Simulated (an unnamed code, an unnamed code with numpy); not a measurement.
# InP: gap against imposed strain, fitted and tested on a withheld row

The database entry behind the starting cell differs from later determinations by our own check (0.1 to 0.3 % short, probably kX units), so it need not match the best structure at ambient conditions.

System: InP, 1 In and 1 P in the cell. From the study “InP under biaxial strain, [111] free”.

Method: DFT r2SCAN, spin-orbit coupling, plane waves, PAW; PAW set soft_1 (unnamed code). Settings shared by all rows: cutoff 500 eV, 6×6×6 k-mesh. Under compression the gap changes by +27 meV for each per cent of compression (line through 5 points, worst residual 6 meV). Under tension the gap changes by -138 meV for each per cent of tension (line through 5 points, worst residual 3 meV). Semilocal functionals usually give gaps that are too small, and light masses that are too light along with them.

In-plane strain imposed, axis [111] free.

Results; the value marked ? is withheld:

| imposed strain | gap (eV) |
| --- | --- |
| -0.02 | 1.0537 |
| -0.015 | 1.0496 |
| -0.01 | 1.0385 |
| -0.005 | ? |
| 0 | 1.0008 |
| 0.005 | 0.9371 |
| 0.01 | 0.8671 |
| 0.015 | 0.7963 |
| 0.02 | 0.7261 |

Q: What gap should the row at imposed strain = -0.005 hold? Fit a suitable law to the other rows.

**Law.** Strain of this kind splits degenerate edges, and another branch bounds the gap on each side of zero, so two straight lines meet in a kink at x = 0, where x is the imposed strain. In symbols, E_g = c0 + c1 min(x, 0) + c2 max(x, 0), with gap in eV.

**Fit.** Least squares on 8 rows gives c0 = 1.00583, c1 = -2.67656 and c2 = -13.9582.

| imposed strain | computed | fit | computed − fit |
| --- | --- | --- | --- |
| -0.02 | 1.0537 | 1.05936 | -0.00566 |
| -0.015 | 1.0496 | 1.04598 | 0.00362 |
| -0.01 | 1.0385 | 1.03260 | 0.00590 |
| 0 | 1.0008 | 1.00583 | -0.00503 |
| 0.005 | 0.9371 | 0.93604 | 0.00106 |
| 0.01 | 0.8671 | 0.86625 | 0.00085 |
| 0.015 | 0.7963 | 0.79646 | -0.00016 |
| 0.02 | 0.7261 | 0.72667 | -0.00057 |

The gap moves by 26.8 meV for each per cent of compression and by -140 meV for each per cent of tension.

**Prediction.** At imposed strain = -0.005 the law predicts 1.01921 eV. The computed value is 1.0221 eV, 0.00289 above the prediction (0.3 % of it). The row lies between fitted rows, so this is an interpolation. The miss is smaller than the rms residual of the fit, 0.00367.

Measured cost of this study's runs, whether or not they are used above (unnamed code, r2SCAN, spin-orbit, InP, 2 atoms, k-mesh 6×6×6, cutoff 500 eV), all on 4 threads of Intel Xeon at 2.50GHz (Skylake/Cascade Lake), shared host:

| run | dense mesh | runs | wall time |
| --- | --- | --- | --- |
| SCF | – | 2 | 8.3 to 8.5 s each |
| cell relaxation | – | 2 | 27 to 36 s each |
| SCF, dense-mesh levels and bands, from a saved state | 12×12×12 | 9 | 28 to 59 s each |
| SCF and states at listed k-points, from a saved state | – | 9 | 30 to 38 s each |
| relaxation of atoms | – | 13 | 39 to 50 s each |

Each time is that of one step. Some steps read the files of earlier runs, which need not all be listed here.

[Hosts, paths, dates, database ids (printed as entryN), source tags and the programs' standing remarks are cut or masked in the printed files.]
